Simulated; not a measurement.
In doubt: masses and optical values from hybrid runs of this build are listed as unsure (in some of the runs), which bears on the screening that GW takes from such a start; one-shot GW on d or f shells is unsure (in some of the runs), so the values of those runs are not to be relied on.

Consider FeS2 (Marcasite).

```cif
data_structure
_symmetry_space_group_name_H-M 'P 1'
_symmetry_Int_Tables_number 1
_cell_length_a 4.4446
_cell_length_b 5.4246
_cell_length_c 3.3864
_cell_angle_alpha 90.000
_cell_angle_beta 90.000
_cell_angle_gamma 90.000
_cell_volume 81.65
loop_
_atom_site_label
_atom_site_type_symbol
_atom_site_fract_x
_atom_site_fract_y
_atom_site_fract_z
_atom_site_occupancy
Fe1 Fe 0.00000 0.00000 0.00000 1
Fe2 Fe 0.50000 0.50000 0.50000 1
S3 S 0.20040 0.37870 0.00000 1
S4 S 0.79960 0.62130 0.00000 1
S5 S 0.70040 0.12130 0.50000 1
S6 S 0.29960 0.87870 0.50000 1
```

The cell and positions come from the Crystallography Open Database and are kept as given unless a step says otherwise. PAW set soft_2, made with PBE.

Gaps computed with an electronic-structure code without a self-energy: HSE06 2.28 eV, PBE0 2.98 eV and LDA 0.70 eV.

Question: What gap should G0W0 on HSE06 give (4×4×4 mesh, 243 empty bands, screening to 120 eV, default PAW files)?

About 1.79 eV: on its mesh the run moves the gap from 2.41 eV by −0.63 eV. A band edge moves to another state on the way. Among the scalar-relativistic levels given, HSE06 is nearest (+0.49 eV). Bands and cutoff are finite, so the gap is not at the basis limit. The miss can reach some tenths of an eV and take either sign; the mesh is an error of its own. The 4×4×4 mesh is coarse for this cell (its supercell is 14 Å along the shortest edge). The RPA ε∞ on it, from the HSE06 start, is 7.91, 8.93 and 9.66; such meshes misread the long-range screening, most where the gap is narrow. The runs have no spin polarisation. For a closed low-spin shell that is the natural state; where a d or f shell is open it is a constraint, and the gap is then not the crystal's own. With d states at the gap, one-shot GW leans hard on its start.

Wall times in the study that this comes from, which may hold more runs than are used here (FeS2, 6 atoms, cutoff 420 eV), all on 1 × NVIDIA H100 80GB HBM3 (shared by up to 6 runs) with 3 threads of AMD EPYC 7R13 (Zen 3), shared host:

| run | level | k-mesh | empty bands | screening cutoff | frequencies | wall time |
| --- | --- | --- | --- | --- | --- | --- |
| SCF and bands | HSE06 | 4×4×4 | – | – | – | 38 s |
| G0W0 | HSE06 | 4×4×4 | 243 | 120 eV | contour deformation | 90 s |
| SCF and bands | PBE0 | 4×4×4 | – | – | – | 35 s |
| SCF and bands | LDA | 6×4×8 | – | – | – | 12 s |

[Paths, hosts, dates, memory and timing lines, banners, echoed tables and standing remarks are left out of the program output.]

[Logs are printed without paths, hosts, clocks, repeated set-up lines and the standing remarks that a program may print on its own settings, such as how far it seeks lower states.]

[Runs of the session that timed out or met a known fault of the program may be left out.]

[Cells called generated may have been cut or substituted from an entry of the Crystallography Open Database or the Materials Project.]

[Hosts, paths, dates, database ids (printed as entryN), source tags and the programs' standing remarks are cut or masked in the printed files.]
